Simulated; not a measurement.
# The interstitial F_i (void) in MgO (Fm-3m) at charge 0

How does the lattice of MgO (Fm-3m) respond to F_i (void) at charge 0, and which states lie at the filling edge? The model is a cell of 54 host atoms with 1 F put in.

Program: an electronic-structure code. Level of theory: plane-wave PAW DFT, r2SCAN; relaxation and single points of a defect supercell. Results are calculated unless marked as measured.

## Step 1: The starting structure

The cell holds 55 atoms: 27 Mg, 27 O and 1 F. Cell: a = 8.925 Å, b = 8.925 Å, c = 8.925 Å, α = 60.0°, β = 60.0°, γ = 60.0°. It derives from MgO (space group Fm-3m). Nearest the centre at fractional (0.250, 0.250, 0.917): F55 at 0.00 Å, Mg25 at 1.82 Å, O2 at 1.82 Å, Mg19 at 1.82 Å, O24 at 1.82 Å, O12 at 1.82 Å, Mg7 at 1.82 Å, Mg29 at 1.82 Å.

Known beforehand: the electronic dielectric constant, 3.24, and the static one, 10.37, from a response run on this crystal (DFPT, PBEsol) at that run's own cell.

The cell's shortest repeat is 8.9 Å.

Spin is on, and the cell's moment is fixed at 1 μB.

## Step 2: Relaxation, r2SCAN

Random displacements of about 0.05 Å break the site symmetry at the start, so that the relaxation can reach a distorted minimum if there is one. Forces are taken at one point at (¼, ¼, ¼). The electron count is odd, so at least one spin is unpaired; this run locks the moment at 1 μB.

q0_M1.relax/input.yaml reads:

```yaml
crystal:
  lattice:
    - [0.0, 6.31124291, 6.31124291]
    - [6.31124291, 0.0, 6.31124291]
    - [6.31124291, 6.31124291, 0.0]
  atoms:
    - { symbol: Mg, position: [0.0, 0.0, 0.0] }
    - { symbol: O, position: [0.16666667, 0.16666667, 0.16666667] }
    - { symbol: Mg, position: [0.0, 0.0, 0.33333333] }
    - { symbol: O, position: [0.16666667, 0.16666667, 0.5] }
    - { symbol: Mg, position: [0.0, 0.0, 0.66666667] }
    - { symbol: O, position: [0.16666667, 0.16666667, 0.83333333] }
    - { symbol: Mg, position: [0.0, 0.33333333, 0.0] }
    - { symbol: O, position: [0.16666667, 0.5, 0.16666667] }
    - { symbol: Mg, position: [0.0, 0.33333333, 0.33333333] }
    - { symbol: O, position: [0.16666667, 0.5, 0.5] }
    - { symbol: Mg, position: [0.0, 0.33333333, 0.66666667] }
    - { symbol: O, position: [0.16666667, 0.5, 0.83333333] }
    - { symbol: Mg, position: [0.0, 0.66666667, 0.0] }
    - { symbol: O, position: [0.16666667, 0.83333333, 0.16666667] }
    - { symbol: Mg, position: [0.0, 0.66666667, 0.33333333] }
    - { symbol: O, position: [0.16666667, 0.83333333, 0.5] }
    - { symbol: Mg, position: [0.0, 0.66666667, 0.66666667] }
    - { symbol: O, position: [0.16666667, 0.83333333, 0.83333333] }
    - { symbol: Mg, position: [0.33333333, 0.0, 0.0] }
    - { symbol: O, position: [0.5, 0.16666667, 0.16666667] }
    - { symbol: Mg, position: [0.33333333, 0.0, 0.33333333] }
    - { symbol: O, position: [0.5, 0.16666667, 0.5] }
    - { symbol: Mg, position: [0.33333333, 0.0, 0.66666667] }
    - { symbol: O, position: [0.5, 0.16666667, 0.83333333] }
    - { symbol: Mg, position: [0.33333333, 0.33333333, 0.0] }
    - { symbol: O, position: [0.5, 0.5, 0.16666667] }
    - { symbol: Mg, position: [0.33333333, 0.33333333, 0.33333333] }
    - { symbol: O, position: [0.5, 0.5, 0.5] }
    - { symbol: Mg, position: [0.33333333, 0.33333333, 0.66666667] }
    - { symbol: O, position: [0.5, 0.5, 0.83333333] }
    - { symbol: Mg, position: [0.33333333, 0.66666667, 0.0] }
    - { symbol: O, position: [0.5, 0.83333333, 0.16666667] }
    - { symbol: Mg, position: [0.33333333, 0.66666667, 0.33333333] }
    - { symbol: O, position: [0.5, 0.83333333, 0.5] }
    - { symbol: Mg, position: [0.33333333, 0.66666667, 0.66666667] }
    - { symbol: O, position: [0.5, 0.83333333, 0.83333333] }
    - { symbol: Mg, position: [0.66666667, 0.0, 0.0] }
    - { symbol: O, position: [0.83333333, 0.16666667, 0.16666667] }
    - { symbol: Mg, position: [0.66666667, 0.0, 0.33333333] }
    - { symbol: O, position: [0.83333333, 0.16666667, 0.5] }
    - { symbol: Mg, position: [0.66666667, 0.0, 0.66666667] }
    - { symbol: O, position: [0.83333333, 0.16666667, 0.83333333] }
    - { symbol: Mg, position: [0.66666667, 0.33333333, 0.0] }
    - { symbol: O, position: [0.83333333, 0.5, 0.16666667] }
    - { symbol: Mg, position: [0.66666667, 0.33333333, 0.33333333] }
    - { symbol: O, position: [0.83333333, 0.5, 0.5] }
    - { symbol: Mg, position: [0.66666667, 0.33333333, 0.66666667] }
    - { symbol: O, position: [0.83333333, 0.5, 0.83333333] }
    - { symbol: Mg, position: [0.66666667, 0.66666667, 0.0] }
    - { symbol: O, position: [0.83333333, 0.83333333, 0.16666667] }
    - { symbol: Mg, position: [0.66666667, 0.66666667, 0.33333333] }
    - { symbol: O, position: [0.83333333, 0.83333333, 0.5] }
    - { symbol: Mg, position: [0.66666667, 0.66666667, 0.66666667] }
    - { symbol: O, position: [0.83333333, 0.83333333, 0.83333333] }
    - { symbol: F, position: [0.25, 0.25, 0.916667] }
  host:
    repeats: [3, 3, 3]
    atoms:
      - { symbol: Mg, position: [0.0, 0.0, 0.0] }
      - { symbol: O, position: [0.5, 0.5, 0.5] }
basis:
  ecutwfc: 500
  xc_grid: 2
hamiltonian:
  xc: r2scan
  pseudopotentials: { kind: paw, paw: { folder: soft_1 } }
kpoints:
  mp_grid: { grid: [1, 1, 1], shift: [0.25, 0.25, 0.25] }
magnetization:
  spin_polarized: true
  initial_magnetization: 1
  spin_locking: { lock_magnetization: hard }
scf:
  occupations: { method: fixed }
  max_iter: 80
output:
  forces: true
  charged_corrections:
    epsilon: 3.24
    static_epsilon: 10.37
    defect_position: [0.25, 0.25, 0.916667]
relax:
  f_tol: 0.02
  max_steps: 80
  random_displacement: { amplitude: 0.05, seed: 5576 }
checkpoint:
  write: "../q0_M1.relax.run"
  compress: false
  write_wavefunctions: true
  write_every: 100000
```

Run with:

```console
$ dft run input.yaml --threads 4 --pin off --max-ram 7536MiB --backend cpu --events-out ev --progress --plain --runs-dir out
```

Numbers of over 12 decimals in the logs are rounded to 6 here.

Log:

```text
[... repeated set-up lines and file paths are left out, and long positions are rounded to six places ...]
Warning: This run holds its total moment fixed (magnetization.spin_locking.lock_magnetization: hard) and mixes its density by anderson or broyden (scf.mixing.algorithm, typed or taken by auto). [...]
Engine: dft, aarch64-unknown-linux-gnu
Pseudopotentials: kind: paw
Pseudopotential: Mg, paw, valence charge 10, recommended cutoff 500 eV (meta_gga), soft_1/Mg.paw
Pseudopotential: O, paw, valence charge 6, recommended cutoff 500 eV (meta_gga), soft_1/O.paw
Pseudopotential: F, paw, valence charge 7, recommended cutoff 500 eV (meta_gga), soft_1/F.paw
Functional definition: r2SCAN
  parameter k0 = 0.174
  parameter k1 = 0.065
  parameter a1 = 4.9479
  exchange = r2scan_x(k0 = k0, k1 = k1, a1 = a1)
  correlation = r2scan_c
Crystal: 55 atoms, lattice volume = 502.776 Å³
Basis set: ecut = 500 eV, 12675 PW (Γ), exchange–correlation on 144×144×144 points (8 copies of the dense FFT grid, shifted against one another)
Bands: 275, of which v1, the nominal top of the filled ones, is band 220 counted from 1 (219 counted from 0)
Symmetry: 1 space group operations
k-points: 1
Non-local potential: Mg, projectors of the file, l = 0: 3, l = 1: 2, l = 2: 1
Non-local potential: O, projectors of the file, l = 0: 2, l = 1: 2, l = 2: 1
Non-local potential: F, projectors of the file, l = 0: 2, l = 1: 2, l = 2: 1
PAW form: soft (Blöchl's): semilocal exchange-correlation on the pseudo side does not see the compensation charge
PAW frozen core: Mg, regenerated for the run's functional (the file was generated under x = pbe(κ = 0.804, μ = 0.219515), c = pbe(β = 0.066725))
PAW frozen core: O, regenerated for the run's functional (the file was generated under x = pbe(κ = 0.804, μ = 0.219515), c = pbe(β = 0.066725))
PAW frozen core: F, regenerated for the run's functional (the file was generated under x = pbe(κ = 0.804, μ = 0.219515), c = pbe(β = 0.066725))
PAW one-centre angular grid: Mg, 302 points (default); XC on 224 Gauss nodes
PAW one-centre angular grid: O, 302 points (default); XC on 160 Gauss nodes
PAW one-centre angular grid: F, 302 points (default); XC on 160 Gauss nodes
Initial density: superposition of atomic densities (chi_scale 0.1, normalization cell, long waves kept (reshape's long-wave potential 0.57 eV rms))
Starting moments: Σ|m| = 1 μB on 55 of 55 sites
Initial wavefunctions: pseudopotential atomic-orbital guess
Functional: x = r2scan, c = r2scan; τ floored in thin density (d = 2e-4 eV/Å³)
SCF iter   1: F=—  HF=-68251.548952 eV  |F-HF|=—  |Δ(HF+E_count)|=         —  Δρ=7.54e-2 (↑5.89e-2 ↓7.54e-2)  dr2=1.12e2  dr2_τ=8.88e-1  dr2_m=7.43e-1  M=1.000 μB ∫|m|=1.057 μB  β_m=1.20  ethr=3.10e-3  ⟨swp⟩=4.0  Hψ=1604  notcnv=0  defer=106
preconditioner: auto → Resta (q_TF=auto, 2.667 Å⁻¹)  ε∞=3.6  [insulator: Δε(μ)=0.092 eV  Ē_g=13.602 eV  n_scr=168 (ndim 8)  ℏωp=21.9 eV  f_vac=0.000  ε∞_Penn≈3.6]
spin=Collinear: Resta preconditioning applied to the charge; magnetization (m = ρ↑ − ρ↓) channel mixes plain (no charge-response kernel on spin).
SCF iter   2: F=—  HF=-68247.427948 eV  |F-HF|=—  |Δ(HF+E_count)|=    4.12e0  Δρ=3.38e-2 (↑3.34e-2 ↓3.38e-2)  dr2=1.26e1  dr2_τ=3.72e-1  dr2_m=2.43e-1  M=1.000 μB ∫|m|=1.158 μB  β_m=1.20  ethr=3.10e-3  ⟨swp⟩=4.0  Hψ=1270  notcnv=0  defer=102  κ⁻¹=1.0e0(r=1)
SCF iter   3: F=—  HF=-68249.248540 eV  |F-HF|=—  |Δ(HF+E_count)|=    1.82e0  Δρ=2.29e-2 (↑2.28e-2 ↓2.29e-2)  dr2=6.45e0  dr2_τ=7.62e-2  dr2_m=4.85e-3  M=1.000 μB ∫|m|=1.140 μB  β_m=1.20  ethr=2.88e-3  ⟨swp⟩=2.0  Hψ=815  notcnv=0  defer=107  κ⁻¹=1.8e-2(r=2)
SCF iter   4: F=—  HF=-68251.923201 eV  |F-HF|=—  |Δ(HF+E_count)|=    2.67e0  Δρ=2.58e-2 (↑8.20e-3 ↓2.58e-2)  dr2=3.68e0  dr2_τ=7.16e-2  dr2_m=6.98e-1  M=1.000 μB ∫|m|=1.191 μB  β_m=1.20  ethr=1.47e-3  ⟨swp⟩=2.0  Hψ=862  notcnv=0  defer=105  κ⁻¹=9.1e-3(r=3)
SCF iter   5: F=—  HF=-68252.079111 eV  |F-HF|=—  |Δ(HF+E_count)|=   1.56e-1  Δρ=2.03e-2 (↑7.53e-3 ↓2.03e-2)  dr2=2.77e0  dr2_τ=3.96e-2  dr2_m=3.16e-1  M=1.000 μB ∫|m|=1.162 μB  β_m=1.20  ethr=8.38e-4  ⟨swp⟩=2.0  Hψ=572  notcnv=0  defer=105  κ⁻¹=1.1e-3(r=4)
SCF iter   6: F=—  HF=-68252.280206 eV  |F-HF|=—  |Δ(HF+E_count)|=   2.01e-1  Δρ=1.27e-2 (↑5.93e-3 ↓1.27e-2)  dr2=1.01e0  dr2_τ=2.02e-2  dr2_m=1.26e-1  M=1.000 μB ∫|m|=1.157 μB  β_m=1.20  ethr=6.31e-4  ⟨swp⟩=2.0  Hψ=749  notcnv=0  defer=107  κ⁻¹=3.7e-4(r=5)
SCF iter   7: F=—  HF=-68252.339381 eV  |F-HF|=—  |Δ(HF+E_count)|=   5.92e-2  Δρ=8.32e-3 (↑5.37e-3 ↓8.32e-3)  dr2=5.64e-1  dr2_τ=6.71e-3  dr2_m=1.86e-2  M=1.000 μB ∫|m|=1.147 μB  β_m=1.20  ethr=2.29e-4  ⟨swp⟩=2.0  Hψ=639  notcnv=0  defer=107  κ⁻¹=3.7e-4(r=6)
SCF iter   8: F=—  HF=-68252.448913 eV  |F-HF|=—  |Δ(HF+E_count)|=   1.10e-1  Δρ=1.10e-2 (↑3.61e-3 ↓1.10e-2)  dr2=5.20e-1  dr2_τ=1.51e-2  dr2_m=1.53e-1  M=1.000 μB ∫|m|=1.133 μB  β_m=1.20  ethr=1.28e-4  ⟨swp⟩=3.0  Hψ=751  notcnv=0  defer=107  κ⁻¹=1.7e-4(r=7)
SCF iter   9: F=—  HF=-68252.491300 eV  |F-HF|=—  |Δ(HF+E_count)|=   4.24e-2  Δρ=9.88e-3 (↑2.35e-3 ↓9.88e-3)  dr2=3.98e-1  dr2_τ=9.41e-3  dr2_m=1.08e-1  M=1.000 μB ∫|m|=1.128 μB  β_m=1.20  ethr=1.18e-4  ⟨swp⟩=2.0  Hψ=750  notcnv=0  defer=107  κ⁻¹=1.3e-4(r=8)
SCF iter  10: F=—  HF=-68252.488733 eV  |F-HF|=—  |Δ(HF+E_count)|=   2.57e-3  Δρ=5.82e-3 (↑2.42e-3 ↓5.82e-3)  dr2=1.54e-1  dr2_τ=3.17e-3  dr2_m=2.61e-2  M=1.000 μB ∫|m|=1.123 μB  β_m=1.20  ethr=9.08e-5  ⟨swp⟩=2.0  Hψ=656  notcnv=0  defer=107  κ⁻¹=7.5e-4(r=8)
SCF iter  11: F=—  HF=-68252.509081 eV  |F-HF|=—  |Δ(HF+E_count)|=   2.03e-2  Δρ=3.20e-3 (↑1.34e-3 ↓3.20e-3)  dr2=4.52e-2  dr2_τ=1.03e-3  dr2_m=1.12e-2  M=1.000 μB ∫|m|=1.123 μB  β_m=1.20  ethr=3.51e-5  ⟨swp⟩=2.0  Hψ=749  notcnv=0  defer=107  κ⁻¹=5.1e-4(r=8)
SCF iter  12: F=—  HF=-68252.515778 eV  |F-HF|=—  |Δ(HF+E_count)|=   6.70e-3  Δρ=8.61e-4 (↑5.39e-4 ↓8.61e-4)  dr2=4.57e-3  dr2_τ=1.11e-4  dr2_m=5.75e-4  M=1.000 μB ∫|m|=1.122 μB  β_m=1.20  ethr=1.03e-5  ⟨swp⟩=3.0  Hψ=752  notcnv=0  defer=107  κ⁻¹=4.7e-4(r=8)
SCF iter  13: F=—  HF=-68252.517658 eV  |F-HF|=—  |Δ(HF+E_count)|=   1.88e-3  Δρ=3.97e-4 (↑2.45e-4 ↓3.97e-4)  dr2=1.07e-3  dr2_τ=2.27e-5  dr2_m=1.25e-4  M=1.000 μB ∫|m|=1.122 μB  β_m=1.20  ethr=1.04e-6  ⟨swp⟩=2.0  Hψ=681  notcnv=0  defer=107  κ⁻¹=9.2e-5(r=8)
SCF iter  14: F=—  HF=-68252.518152 eV  |F-HF|=—  |Δ(HF+E_count)|=   4.94e-4  Δρ=3.03e-4 (↑1.19e-4 ↓3.03e-4)  dr2=4.54e-4  dr2_τ=9.92e-6  dr2_m=8.11e-5  M=1.000 μB ∫|m|=1.122 μB  β_m=1.20  ethr=2.43e-7  ⟨swp⟩=2.0  Hψ=681  notcnv=0  defer=107  κ⁻¹=3.2e-5(r=8)
[...]
relax step   6: F+E_penalty+E_count = -68258.14960887 eV  Δ(F+E_penalty+E_count) = -1.391e-1 eV  max|allowed force component| = 2.793e-1 eV/Å  Δτ_max = 0.2000 Å  (8 SCF iters, dr2 threshold 2.16e-5 eV, accepted)
relax step   7: F+E_penalty+E_count = -68258.19587237 eV  Δ(F+E_penalty+E_count) = -4.626e-2 eV  max|allowed force component| = 1.793e-1 eV/Å  Δτ_max = 0.0353 Å  (7 SCF iters, dr2 threshold 1.70e-5 eV, accepted)
relax step   8: F+E_penalty+E_count = -68258.20811936 eV  Δ(F+E_penalty+E_count) = -1.225e-2 eV  max|allowed force component| = 5.808e-2 eV/Å  Δτ_max = 0.0279 Å  (6 SCF iters, dr2 threshold 1.33e-5 eV, accepted)
SCF iter   1: F=—  HF=-68258.207825 eV  |F-HF|=—  |Δ(HF+E_count)|=         —  Δρ=4.90e-4 (↑3.34e-4 ↓4.90e-4)  dr2=1.19e-3  dr2_τ=1.78e-3  dr2_m=2.39e-4  M=1.000 μB ∫|m|=1.127 μB  β_m=1.20  ethr=4.07e-6  ⟨swp⟩=5.0  Hψ=984  notcnv=0  defer=107
SCF iter   2: F=—  HF=-68258.208717 eV  |F-HF|=—  |Δ(HF+E_count)|=   8.92e-4  Δρ=2.60e-4 (↑2.60e-4 ↓2.56e-4)  dr2=6.29e-4  dr2_τ=1.35e-5  dr2_m=1.59e-6  M=1.000 μB ∫|m|=1.127 μB  β_m=1.20  ethr=2.71e-7  ⟨swp⟩=2.0  Hψ=923  notcnv=0  defer=107  κ⁻¹=1.0e0(r=1)
SCF iter   3: F=—  HF=-68258.208832 eV  |F-HF|=—  |Δ(HF+E_count)|=   1.15e-4  Δρ=1.69e-4 (↑1.63e-4 ↓1.69e-4)  dr2=2.66e-4  dr2_τ=5.59e-6  dr2_m=3.73e-7  M=1.000 μB ∫|m|=1.127 μB  β_m=1.20  ethr=1.43e-7  ⟨swp⟩=2.0  Hψ=545  notcnv=0  defer=95  κ⁻¹=4.0e-2(r=2)
SCF iter   4: F=—  HF=-68258.208930 eV  |F-HF|=—  |Δ(HF+E_count)|=   9.84e-5  Δρ=3.22e-5 (↑3.22e-5 ↓3.16e-5)  dr2=1.09e-5  dr2_τ=1.88e-7  dr2_m=3.11e-7  M=1.000 μB ∫|m|=1.127 μB  β_m=1.20  ethr=6.05e-8  ⟨swp⟩=2.0  Hψ=897  notcnv=0  defer=93  κ⁻¹=3.2e-3(r=3)
SCF iter   5: F=—  HF=-68258.209533 eV  |F-HF|=—  |Δ(HF+E_count)|=   6.03e-4  Δρ=1.76e-5 (↑1.76e-5 ↓1.54e-5)  dr2=2.62e-6  dr2_τ=4.64e-8  dr2_m=4.58e-8  M=1.000 μB ∫|m|=1.127 μB  β_m=1.20  ethr=2.47e-9  ⟨swp⟩=2.0  Hψ=894  notcnv=0  defer=93  κ⁻¹=1.5e-3(r=4)
SCF iter   6: F=—  HF=-68258.209535 eV  |F-HF|=—  |Δ(HF+E_count)|=   1.40e-6  Δρ=1.01e-5 (↑9.40e-6 ↓1.01e-5)  dr2=8.54e-7  dr2_τ=1.60e-8  dr2_m=2.76e-9  M=1.000 μB ∫|m|=1.127 μB  β_m=1.20  ethr=5.98e-10  ⟨swp⟩=2.0  Hψ=864  notcnv=0  defer=93  κ⁻¹=1.1e-4(r=5)
SCF iter   7: F=—  HF=-68258.209535 eV  |F-HF|=—  |Δ(HF+E_count)|=   4.07e-7  Δρ=4.01e-6 (↑4.01e-6 ↓3.42e-6)  dr2=1.21e-7  dr2_τ=3.74e-9  dr2_m=3.75e-9  M=1.000 μB ∫|m|=1.127 μB  β_m=1.20  ethr=1.95e-10  ⟨swp⟩=2.0  Hψ=836  notcnv=0  defer=93  κ⁻¹=4.4e-5(r=6)
SCF iter   8: F=-68258.209535 eV  HF=-68258.209535 eV  |F-HF|=1.66e-8  |Δ(HF+E_count)|=   6.68e-8  Δρ=1.41e-6 (↑1.37e-6 ↓1.41e-6)  dr2=1.81e-8  dr2_τ=4.69e-10  dr2_m=1.67e-10  M=1.000 μB ∫|m|=1.127 μB  ethr=2.28e-11  ⟨swp⟩=3.0  Hψ=1436  notcnv=0
SCF 9 converged in 8 iterations: F = -68258.209535 eV  dr2 = 1.81e-8
relax step   9: F+E_penalty+E_count = -68258.20953501 eV  Δ(F+E_penalty+E_count) = -1.416e-3 eV  max|allowed force component| = 1.773e-2 eV/Å  Δτ_max = 0.0069 Å  (8 SCF iters, accepted)
NSCF: frozen V_eff on 1 k-points
the band table was solved once a step of the walk had ended and its energy, with any forces and stress, was formed, with the checks that follow a solve (2292 applications of the Hamiltonian). They found nothing against the state; [...]
iter 1 solved again at ethr=4.12e-12 eV; its pass at ethr=3.10e-3 eV (dr2=1.81e-8 eV) is discarded
SCF iter   1: F=—  HF=-68258.209535 eV  |F-HF|=—  |Δ(HF+E_count)|=         —  Δρ=1.41e-6 (↑1.37e-6 ↓1.41e-6)  dr2=1.81e-8  dr2_τ=4.69e-10  dr2_m=1.67e-10  M=1.000 μB ∫|m|=1.127 μB  β_m=1.20  ethr=4.12e-12  ⟨swp⟩=1.0  Hψ=1532  notcnv=0
SCF iter   2: F=-68258.209535 eV  HF=-68258.209535 eV  |F-HF|=1.00e-8  |Δ(HF+E_count)|=   8.99e-9  Δρ=9.94e-7 (↑9.88e-7 ↓9.94e-7)  dr2=9.44e-9  dr2_τ=2.43e-10  dr2_m=1.41e-11  M=1.000 μB ∫|m|=1.127 μB  ethr=4.11e-12  ⟨swp⟩=2.5  Hψ=1108  notcnv=0
SCF 10 converged in 2 iterations: F = -68258.209535 eV  dr2 = 9.44e-9
NSCF: frozen V_eff on 1 k-points
the band table was solved once a step of the walk had ended and its energy, with any forces and stress, was formed, with the checks that follow a solve (1594 applications of the Hamiltonian). They found nothing against the state; [...]
SCF converged after 2 iterations
Stability not checked: this state was not tested for a lower state beside it, because the mixer in use, unlike msr1, does not test its closes by its own steps (another_mixer; see scf.mixing.algorithm and scf.lower_state_search)
Magnetization: 1.0000 μB (220.0000 up, 219.0000 down)
Absolute magnetization: 1.1253 μB (∫|ρ↑−ρ↓|, with the PAW one-centre terms)
Spin contamination: 0.0045 ħ² per cell (⟨S²⟩ above its minimum at these occupations)
Per-site moments (μB) at R_I (Å): [(-0.00130686, 0.778559), (0.00868329, 0.834047), (3.4983342109802496e-5, 0.851736), [... 52 left out ...]
Free energy (F): -68258.209535 eV
Harris-Foulkes:  -68258.209535 eV  (|F-HF|=1.00e-8)
Internal energy: -68258.209535 eV  (E = F + TS)
E sigma→0 (E₀):  -68258.209535 eV
Fermi energy:    8.179786 (↑ 8.179786, ↓ 8.176583) eV
--- Per-component energies (eV) ---
  E_band       = -8389.429498
  E_kinetic    = 6821.958679
  E_local      = -46117.557435  (includes V_loc(G=0)·N_el)
  E_nonlocal   = 6751.047497
  E_hartree    = 15358.128510
  E_xc         = -2745.932309
  E_vxc        = -3956.325267  (∫ρ·V_xc dr)
  E_paw        = -12876.146871  (= ΣΔE_a)
  E_vpaw       = -2857.468986  (= ΣTr[D̂ρ^β])
  E_aug_tail   = 0.007566  (compensation charges beyond the density's cutoff)
  E_vtau       = 252.651138  (kinetic-family band-sum trace: ∫τ·v_τ [+ j·A + Jᵃ·Aᵃ] dr)
  E_ewald      = -35448.113752
  E_core_change = -1.601420  (= ΣΔE_core)
  E_smearing   = -0.000000  (= −TS)
  E_closure    = 0.000000  (closes the sum)
  Σ components = -68258.209535   (vs F -68258.209535, Δ=0.00e0)
--- Forces (eV/Å), atoms counted from 1 ---
  atom   1  Mg    -0.00821261    -0.00922156     0.00749939
  atom   2  O     -0.00858078    -0.00591684    -0.00962760
  [... 3 atoms left out ...]
  atom   6  O      0.00622951     0.00782146     0.01289619
  atom   7  Mg    -0.00233741     0.01217642     0.01355523
  atom   8  O      0.00863047     0.00297482     0.00190969
  [... 3 atoms left out ...]
  atom  12  O     -0.00093589    -0.00875818     0.00037877
  [... 6 atoms left out ...]
  atom  19  Mg     0.01119849     0.00481045     0.01426721
  [... 4 atoms left out ...]
  atom  24  O     -0.00928384    -0.00564743    -0.00502421
  atom  25  Mg     0.00239151     0.00492404     0.00409486
  [... 3 atoms left out ...]
  atom  29  Mg     0.01258782     0.01453923    -0.00756443
  [... 25 atoms left out ...]
  atom  55  F     -0.01501169    -0.01054974    -0.01735940
  max |Σ_I F_I| component: 2.10e-2 eV/Å
--- Band table (eV) ---
  k-point 0 ↑: bands = ["-67.2420", "-67.2377", "-67.2365", "-67.2101", [... 267 left out ...] "21.5351", "21.5364", "21.6232", "21.8560"]
  k-point 0 ↓: bands = ["-67.2424", "-67.2381", "-67.2369", "-67.2101", [... 267 left out ...] "21.5404", "21.5417", "21.6274", "21.8650"]
--- Relaxed structure (9 steps of the walk, 9 accepted, 0 SCFs on fresh bases) ---
  F+E_penalty+E_count = -68258.20953501 eV   max|allowed force component| = 1.773e-2 eV/Å
  atoms:
    - { symbol: Mg, position: [-0.010366, -0.008992, 0.012600] }
    - { symbol: O, position: [0.165064, 0.166440, 0.183117] }
    [... 3 atoms left out ...]
    - { symbol: O, position: [0.129832, 0.130701, 0.798172] }
    - { symbol: Mg, position: [-0.012803, 0.346786, 0.013583] }
    - { symbol: O, position: [0.166385, 0.503281, 0.169936] }
    [... 3 atoms left out ...]
    - { symbol: O, position: [0.165124, 0.516559, 0.833093] }
    [... 6 atoms left out ...]
    - { symbol: Mg, position: [0.345275, -0.011218, 0.013347] }
    [... 4 atoms left out ...]
    - { symbol: O, position: [0.515145, 0.166445, 0.833074] }
    - { symbol: Mg, position: [0.332857, 0.334253, 0.000848] }
    [... 3 atoms left out ...]
    - { symbol: Mg, position: [0.345667, 0.346935, 0.655073] }
    [... 25 atoms left out ...]
    - { symbol: F, position: [0.214995, 0.216776, 0.882754] }
```

Elapsed: 4.3 min, on 4 threads of Arm Neoverse V1, shared host; peak memory 2.5 GiB; 17 min of CPU time.

(Part 1 of 2 ends here.)

[Logs are printed without paths, hosts, clocks, repeated set-up lines and the standing remarks that a program may print on its own settings, such as how far it seeks lower states.]

[Hosts, paths, dates, database ids (printed as entryN), source tags and the programs' standing remarks are cut or masked in the printed files.]

[A defect's name tells the site on which it was built; relaxed atoms can leave that site.]

[For some hosts the program warned that the k-mesh of the response run may be too coarse for force constants and the static dielectric constant; such warnings are not shown here.]
